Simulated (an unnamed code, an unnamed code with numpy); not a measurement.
# LiC: band edges against volume, part 2 of 2

Wanted: the band edges of LiC over a range of volumes.

unnamed code; DFT PBEsol, scalar-relativistic, plane waves, PAW.

So far, gap on the ground-state mesh (eV): step 2 (run at the given cell) 3.24; step 4 (band mesh and path, V/V0 1.06) 3.38; step 5 (effective masses, V/V0 1.06) 3.38; step 8 (curvature at the band edges, V/V0 1.03) 3.32.

### 10. Band mesh and path, V/V0 0.97

The input, input.yaml:

```yaml
crystal:
  lattice:
    - [-1.8029794579, 2.4119911379, 2.6733304667]
    - [1.8029794579, -2.4119911379, 2.6733304667]
    - [1.8029794579, 2.4119911379, -2.6733304667]
  atoms:
    - { symbol: Li, position: [0.7384736837, 0.2384736837, 0.5] }
    - { symbol: Li, position: [0.2615263163, 0.7615263163, 0.5] }
    - { symbol: C, position: [0.1303500774, 0.0, 0.1303500774] }
    - { symbol: C, position: [0.8696499226, 0.0, 0.8696499226] }
kpoints:
  mp_grid: { grid: [8, 8, 8] }
  band_path:
    path:
      - [[0.0, 0.0, 0.0], [0.5, 0.5, -0.5], [0.36371461, 0.63628539, -0.36371461]]
      - [[-0.36371461, 0.36371461, 0.36371461], [0.0, 0.0, 0.0], [0.45351018, -0.45351018, 0.45351018]]
      - [[0.54648982, 0.45351018, -0.45351018], [0.5, 0.5, -0.5]]
      - [[0.0, 0.0, 0.0], [0.0, 0.5, 0.0], [0.25, 0.25, 0.25], [0.5, 0.0, 0.0], [0.0, 0.0, 0.0], [0.0, 0.0, 0.5], [0.25, 0.25, 0.25]]
    npoints: 8
hamiltonian:
  xc: pbesol
scf:
  occupations: { method: gaussian, width: 0.01 }
  n_extra_bands: 10
output:
  eigenvalues: true
  boltztrap: { nscf_kmesh: [12, 12, 12] }
checkpoint:
  read: start.run
  write: ck
  compress: false
  write_wavefunctions: false
  write_every: 100000
```

Run with:

```
dft run input.yaml --threads 4 --pin off --max-ram 8192MiB --backend cpu --events-out ev --progress --plain --runs-dir out
```

It took 2.4 s on 4 threads of Arm Neoverse V2, shared host; peak memory 0.34 GiB; 8.4 s of CPU time.

### 11. Curvature at the band edges, V/V0 0.97

input.yaml, the sections that differ from step 10:

```yaml
kpoints:
  mp_grid: { grid: [8, 8, 8] }
output:
  eigenvalues: true
  eigenstates:
    kpoints:
      - [0.0, 0.0, 0.0]
      - [-0.002295625, 0.002295625, 0.002295625]
      - [0.003071042, -0.003071042, 0.003071042]
      - [0.00340379, 0.00340379, -0.00340379]
      - [0.000548303, -0.000548303, 0.003794807]
      - [-0.003794807, 0.003794807, -0.000548303]
      - [0.000783591, 0.004030095, -0.000783591]
      - [-0.004030095, -0.000783591, 0.004030095]
      [... 257 more points cut here ...]
# crystal, hamiltonian, scf, checkpoint: as in step 10
```

Wall time 2 s (4 threads); peak memory 0.34 GiB; 7.2 s of CPU time.

At V/V0 = 0.97 the gap is 3.20 eV, from W to Γ, against 3.32 eV (W to Γ) at 1.03.

### 12. Another volume, V/V0 0.94

The cell differs from the one that the last finished run ended in (a 4.027 → 3.985 Å, b 4.027 → 3.985 Å, c 4.027 → 3.985 Å, β 106.4 → 107.2°, γ 96.8 → 96.2°).

The input, input.yaml:

```yaml
crystal:
  lattice:
    - [-1.7887242345, 2.3662882042, 2.6617313746]
    - [1.7887242345, -2.3662882042, 2.6617313746]
    - [1.7887242345, 2.3662882042, -2.6617313746]
  atoms:
    - { symbol: Li, position: [0.738279327, 0.238279327, 0.5] }
    - { symbol: Li, position: [0.261720673, 0.761720673, 0.5] }
    - { symbol: C, position: [0.1302225064, 0.0, 0.1302225064] }
    - { symbol: C, position: [0.8697774936, 0.0, 0.8697774936] }
kpoints:
  mp_grid: { grid: [8, 8, 8] }
hamiltonian:
  xc: pbesol
scf:
  occupations: { method: gaussian, width: 0.02 }
output:
  forces: true
  stress: true
  eigenvalues: true
  write_density: true
  write_potential: true
  elf: true
  volumetric_format: npy
relax:
  adjacent_minimum: "off"
  f_tol: 0.001
  max_steps: 60
  cell: { stress_tol: 0.02, fix: [volume] }
```

Wall time 6.2 s (4 threads); peak memory 0.36 GiB; 22 s of CPU time.

The steps of the relaxation:

```csv
step,energy less that of the first step (eV),largest force component (eV/Å),pressure (GPa),volume (Å³)
1,0.0000,1.9203,3.32,45.06
2,-0.0255,0.2398,0.84,45.06
3,-0.0262,0.0080,0.47,45.06
4,-0.0262,0.0049,0.45,45.06
5,-0.0262,0.0002,0.45,45.06
6*,-0.0263,0.0017,0.45,45.06
7,-0.0263,0.0004,0.44,45.06
8*,-0.0263,0.0004,0.44,45.06
```

Relaxation steps marked * repeat the geometry before them on a plane-wave basis chosen anew for their cell, so energy and pressure can jump there.

Forces are held to the 8 operations that the run works with; a distortion that breaks them can't arise in this run.

```csv
"conventional cell, symmetrised",before,after,change
a (Å),3.577,3.557,-0.6 %
b (Å),4.733,4.795,+1.3 %
c (Å),5.323,5.284,-0.7 %
volume (Å³/atom),11.27,11.27,-0.0 %
```

The relaxed structure:

```cif
data_structure
_symmetry_space_group_name_H-M 'P 1'
_symmetry_Int_Tables_number 1
_cell_length_a 3.9865
_cell_length_b 3.9865
_cell_length_c 3.9865
_cell_angle_alpha 127.009
_cell_angle_beta 106.057
_cell_angle_gamma 96.977
_cell_volume 45.06
loop_
_atom_site_label
_atom_site_type_symbol
_atom_site_fract_x
_atom_site_fract_y
_atom_site_fract_z
_atom_site_occupancy
Li1 Li 0.73861 0.23861 0.50000 1
Li2 Li 0.26139 0.76139 0.50000 1
C3 C 0.13102 0.00000 0.13102 1
C4 C 0.86898 0.00000 0.86898 1
```

The relaxation ends with a largest force component of 3.9e-4 eV/Å.

### 13. Band mesh and path, V/V0 0.94

The input, input.yaml:

```yaml
crystal:
  lattice:
    - [-1.7784858528, 2.3975575344, 2.6421398479]
    - [1.7784858528, -2.3975575344, 2.6421398479]
    - [1.7784858528, 2.3975575344, -2.6421398479]
  atoms:
    - { symbol: Li, position: [0.738606165, 0.238606165, 0.5] }
    - { symbol: Li, position: [0.261393835, 0.761393835, 0.5] }
    - { symbol: C, position: [0.1310203029, 0.0, 0.1310203029] }
    - { symbol: C, position: [0.8689796971, 0.0, 0.8689796971] }
kpoints:
  mp_grid: { grid: [8, 8, 8] }
  band_path:
    path:
      - [[0.0, 0.0, 0.0], [0.5, 0.5, -0.5], [0.36327374, 0.63672626, -0.36327374]]
      - [[-0.36327374, 0.36327374, 0.36327374], [0.0, 0.0, 0.0], [0.4558574, -0.4558574, 0.4558574]]
      - [[0.5441426, 0.4558574, -0.4558574], [0.5, 0.5, -0.5]]
      - [[0.0, 0.0, 0.0], [0.0, 0.5, 0.0], [0.25, 0.25, 0.25], [0.5, 0.0, 0.0], [0.0, 0.0, 0.0], [0.0, 0.0, 0.5], [0.25, 0.25, 0.25]]
    npoints: 8
hamiltonian:
  xc: pbesol
scf:
  occupations: { method: gaussian, width: 0.01 }
  n_extra_bands: 10
output:
  eigenvalues: true
  boltztrap: { nscf_kmesh: [12, 12, 12] }
checkpoint:
  read: start.run
  write: ck
  compress: false
  write_wavefunctions: false
  write_every: 100000
```

The job ended after 2.2 s (4 threads; peak memory 0.34 GiB).

### 14. Effective masses, V/V0 0.94

input.yaml, the sections that differ from step 13:

```yaml
kpoints:
  mp_grid: { grid: [8, 8, 8] }
output:
  eigenvalues: true
  eigenstates:
    kpoints:
      - [0.0, 0.0, 0.0]
      - [-0.002264439, 0.002264439, 0.002264439]
      - [0.003052665, -0.003052665, 0.003052665]
      - [0.003364077, 0.003364077, -0.003364077]
      - [0.00055736, -0.00055736, 0.00375976]
      - [-0.00375976, 0.00375976, -0.00055736]
      - [0.000777562, 0.003979961, -0.000777562]
      - [-0.003979961, -0.000777562, 0.003979961]
      [... 257 more points cut here ...]
# crystal, hamiltonian, scf, checkpoint: as in step 13
```

The job ended after 1.9 s (4 threads; peak memory 0.34 GiB; 6.7 s of CPU time).

At V/V0 = 0.94 the gap is 3.14 eV, from W to Γ, against 3.20 eV (W to Γ) at 0.97.

### 15. Another volume, V/V0 0.9

The cell differs from the one that the last finished run ended in (a 3.987 → 3.928 Å, b 3.987 → 3.928 Å, c 3.987 → 3.928 Å, α 127.0 → 126.7°, β 106.1 → 107.2°, γ 97.0 → 96.2°).

The input, input.yaml:

```yaml
crystal:
  lattice:
    - [-1.7629836163, 2.3322361575, 2.6234277559]
    - [1.7629836163, -2.3322361575, 2.6234277559]
    - [1.7629836163, 2.3322361575, -2.6234277559]
  atoms:
    - { symbol: Li, position: [0.738279327, 0.238279327, 0.5] }
    - { symbol: Li, position: [0.261720673, 0.761720673, 0.5] }
    - { symbol: C, position: [0.1302225064, 0.0, 0.1302225064] }
    - { symbol: C, position: [0.8697774936, 0.0, 0.8697774936] }
kpoints:
  mp_grid: { grid: [8, 8, 8] }
hamiltonian:
  xc: pbesol
scf:
  occupations: { method: gaussian, width: 0.02 }
output:
  forces: true
  stress: true
  eigenvalues: true
relax:
  adjacent_minimum: "off"
  f_tol: 0.001
  max_steps: 60
  cell: { stress_tol: 0.02, fix: [volume] }
```

Run time: 6.1 s. Hardware: 4 threads; peak memory 0.35 GiB; 22 s of CPU time.

The relaxation ends with a largest force component of 1.6e-4 eV/Å.

### 16. Band mesh and path, V/V0 0.9

The input, input.yaml:

```yaml
crystal:
  lattice:
    - [-1.7454601634, 2.3769852152, 2.5998811049]
    - [1.7454601634, -2.3769852152, 2.5998811049]
    - [1.7454601634, 2.3769852152, -2.5998811049]
  atoms:
    - { symbol: Li, position: [0.7386810151, 0.2386810151, 0.5] }
    - { symbol: Li, position: [0.2613189849, 0.7613189849, 0.5] }
    - { symbol: C, position: [0.1319851837, 0.0, 0.1319851837] }
    - { symbol: C, position: [0.8680148163, 0.0, 0.8680148163] }
kpoints:
  mp_grid: { grid: [8, 8, 8] }
  band_path:
    path:
      - [[0.0, 0.0, 0.0], [0.5, 0.5, -0.5], [0.36268158, 0.63731842, -0.36268158]]
      - [[-0.36268158, 0.36268158, 0.36268158], [0.0, 0.0, 0.0], [0.45897099, -0.45897099, 0.45897099]]
      - [[0.54102901, 0.45897099, -0.45897099], [0.5, 0.5, -0.5]]
      - [[0.0, 0.0, 0.0], [0.0, 0.5, 0.0], [0.25, 0.25, 0.25], [0.5, 0.0, 0.0], [0.0, 0.0, 0.0], [0.0, 0.0, 0.5], [0.25, 0.25, 0.25]]
    npoints: 8
hamiltonian:
  xc: pbesol
scf:
  occupations: { method: gaussian, width: 0.01 }
  n_extra_bands: 10
output:
  eigenvalues: true
  boltztrap: { nscf_kmesh: [12, 12, 12] }
checkpoint:
  read: start.run
  write: ck
  compress: false
  write_wavefunctions: false
  write_every: 100000
```

Run time: 2.1 s. Hardware: 4 threads; peak memory 0.33 GiB.

### 17. Effective masses, V/V0 0.9

input.yaml, the sections that differ from step 16:

```yaml
kpoints:
  mp_grid: { grid: [8, 8, 8] }
output:
  eigenvalues: true
  eigenstates:
    kpoints:
      - [0.0, 0.0, 0.0]
      - [-0.002222389, 0.002222389, 0.002222389]
      - [0.003026472, -0.003026472, 0.003026472]
      - [0.003310271, 0.003310271, -0.003310271]
      - [0.000568572, -0.000568572, 0.003711505]
      - [-0.003711505, 0.003711505, -0.000568572]
      - [0.000769249, 0.003912182, -0.000769249]
      - [-0.003912182, -0.000769249, 0.003912182]
      [... 257 more points cut here ...]
# crystal, hamiltonian, scf, checkpoint: as in step 16
```

Elapsed: 1.9 s, on 4 threads; peak memory 0.34 GiB; 6.8 s of CPU time.

At V/V0 = 0.9 the gap is 3.05 eV, from W to Γ, against 3.14 eV (W to Γ) at 0.94.

### 18. Another volume, V/V0 0.85

The cell differs from the one that the last finished run ended in (a 3.931 → 3.854 Å, b 3.931 → 3.854 Å, c 3.931 → 3.854 Å, α 127.3 → 126.7°, β 105.6 → 107.2°, γ 97.2 → 96.2°).

The input, input.yaml:

```yaml
crystal:
  lattice:
    - [-1.7297118011, 2.2882211537, 2.5739172541]
    - [1.7297118011, -2.2882211537, 2.5739172541]
    - [1.7297118011, 2.2882211537, -2.5739172541]
  atoms:
    - { symbol: Li, position: [0.738279327, 0.238279327, 0.5] }
    - { symbol: Li, position: [0.261720673, 0.761720673, 0.5] }
    - { symbol: C, position: [0.1302225064, 0.0, 0.1302225064] }
    - { symbol: C, position: [0.8697774936, 0.0, 0.8697774936] }
kpoints:
  mp_grid: { grid: [8, 8, 8] }
hamiltonian:
  xc: pbesol
scf:
  occupations: { method: gaussian, width: 0.02 }
output:
  forces: true
  stress: true
  eigenvalues: true
relax:
  adjacent_minimum: "off"
  f_tol: 0.001
  max_steps: 60
  cell: { stress_tol: 0.02, fix: [volume] }
```

Wall time 6 s (4 threads); peak memory 0.35 GiB.

The relaxation ends with a largest force component of 7.7e-4 eV/Å.

### 19. Band mesh and path, V/V0 0.85

The input, input.yaml:

```yaml
crystal:
  lattice:
    - [-1.7034849103, 2.3499147391, 2.5449305178]
    - [1.7034849103, -2.3499147391, 2.5449305178]
    - [1.7034849103, 2.3499147391, -2.5449305178]
  atoms:
    - { symbol: Li, position: [0.7385982974, 0.2385982974, 0.5] }
    - { symbol: Li, position: [0.2614017026, 0.7614017026, 0.5] }
    - { symbol: C, position: [0.1332658956, 0.0, 0.1332658956] }
    - { symbol: C, position: [0.8667341044, 0.0, 0.8667341044] }
kpoints:
  mp_grid: { grid: [8, 8, 8] }
  band_path:
    path:
      - [[0.0, 0.0, 0.0], [0.5, 0.5, -0.5], [0.36201205, 0.63798795, -0.36201205]]
      - [[-0.36201205, 0.36201205, 0.36201205], [0.0, 0.0, 0.0], [0.46315345, -0.46315345, 0.46315345]]
      - [[0.53684655, 0.46315345, -0.46315345], [0.5, 0.5, -0.5]]
      - [[0.0, 0.0, 0.0], [0.0, 0.5, 0.0], [0.25, 0.25, 0.25], [0.5, 0.0, 0.0], [0.0, 0.0, 0.0], [0.0, 0.0, 0.5], [0.25, 0.25, 0.25]]
    npoints: 8
hamiltonian:
  xc: pbesol
scf:
  occupations: { method: gaussian, width: 0.01 }
  n_extra_bands: 10
output:
  eigenvalues: true
  boltztrap: { nscf_kmesh: [12, 12, 12] }
checkpoint:
  read: start.run
  write: ck
  compress: false
  write_wavefunctions: false
  write_every: 100000
```

The job ended after 2.1 s (4 threads; peak memory 0.33 GiB; 7.5 s of CPU time).

### 20. Effective masses, V/V0 0.85

input.yaml, the sections that differ from step 19:

```yaml
kpoints:
  mp_grid: { grid: [8, 8, 8] }
output:
  eigenvalues: true
  eigenstates:
    kpoints:
      - [0.0, 0.0, 0.0]
      - [-0.002168944, 0.002168944, 0.002168944]
      - [0.002992004, -0.002992004, 0.002992004]
      - [0.003240306, 0.003240306, -0.003240306]
      - [0.000581991, -0.000581991, 0.003649342]
      - [-0.003649342, 0.003649342, -0.000581991]
      - [0.000757567, 0.003824918, -0.000757567]
      - [-0.003824918, -0.000757567, 0.003824918]
      [... 257 more points cut here ...]
# crystal, hamiltonian, scf, checkpoint: as in step 19
```

Elapsed: 1.8 s, on 4 threads; peak memory 0.33 GiB.

Principal masses from central differences at 0.008 and 0.03 1/Å; none where several bands meet, where no mass tensor could be fitted or where the gap at the point is too small for a parabola. Band extrema:

```csv
band,point,k1,k2,k3,valleys in the zone,degeneracy,E - E_VBM (eV),direct gap there (eV),m1 (m_e),m2 (m_e),m3 (m_e),DOS mass of one valley (m_e),conductivity mass (m_e),non-parabolicity (1/eV)
conduction,Γ,0,0,0,1,1,2.92,3.071,0.354,0.399,1.28,0.566,0.491,-
conduction,R,0,-0.5,0,2,1,3.116,3.972,0.396,0.717,1.56,0.762,0.658,-
conduction,T,0,0,-0.5,2,1,3.316,3.619,0.612,0.843,1.07,0.82,0.799,-
valence,W,0.25,0.25,0.25,2,1,0,4.07,0.921,2.78,3.6,2.1,1.74,-
valence,"(0.16,-0.16,0.35)",0.1643,-0.1643,0.3498,4,1,-0.0447,5.218,0.852,2.96,3.26,2.02,1.65,-
```

At V/V0 = 0.85 the gap is 2.92 eV, from W to Γ, against 3.05 eV (W to Γ) at 0.9.

### 21. The series

This step: DFT PBEsol, scalar-relativistic, plane waves, PAW (unnamed code with numpy post-processing).

Series, by row:

```csv
V/V0,pressure (GPa),gap (eV),VBM,CBM,electron conductivity mass (m_e),hole conductivity mass (m_e)
1.06,-3.71,3.378,W,Γ,0.642,1.9
1.03,-2.9,3.321,W,Γ,0.626,1.83
0.97,-0.84,3.202,W,Γ,0.572,1.75
0.94,0.44,3.138,W,Γ,0.558,1.8
0.9,2.51,3.046,W,Γ,0.529,1.72
0.85,5.77,2.92,W,Γ,0.491,1.74
```

The gap by pressure:

```csv
pressure (GPa),gap (eV)
-3.71,3.38
-2.90,3.32
-0.84,3.20
0.44,3.14
2.51,3.05
5.77,2.92
```

### 22. Outcome

| Property | Result |
| --- | --- |
| V/V0, first and last | 1.06 and 0.85 |
| pressure (GPa), first and last | -3.71 and 5.77 |
| gap (eV), first and last | 3.378 and 2.920 |
| electron conductivity mass (m_e), first and last | 0.642 and 0.491 |
| hole conductivity mass (m_e), first and last | 1.9 and 1.74 |

The gap narrows with pressure over the whole range. A real crystal may change phase within this range. Semilocal functionals usually give gaps that are too small, and light masses that are too light along with them. Principal masses come from a fit over all directions and scatter against single directions by up to about 15 % where the bands are not parabolic.

[Launcher and loader lines and one remark on files are left out of these logs.]

[Logs are printed without paths, hosts, clocks, repeated set-up lines and the standing remarks that a program may print on its own settings, such as how far it seeks lower states.]

[Hosts, paths, dates, database ids (printed as entryN), source tags and the programs' standing remarks are cut or masked in the printed files.]
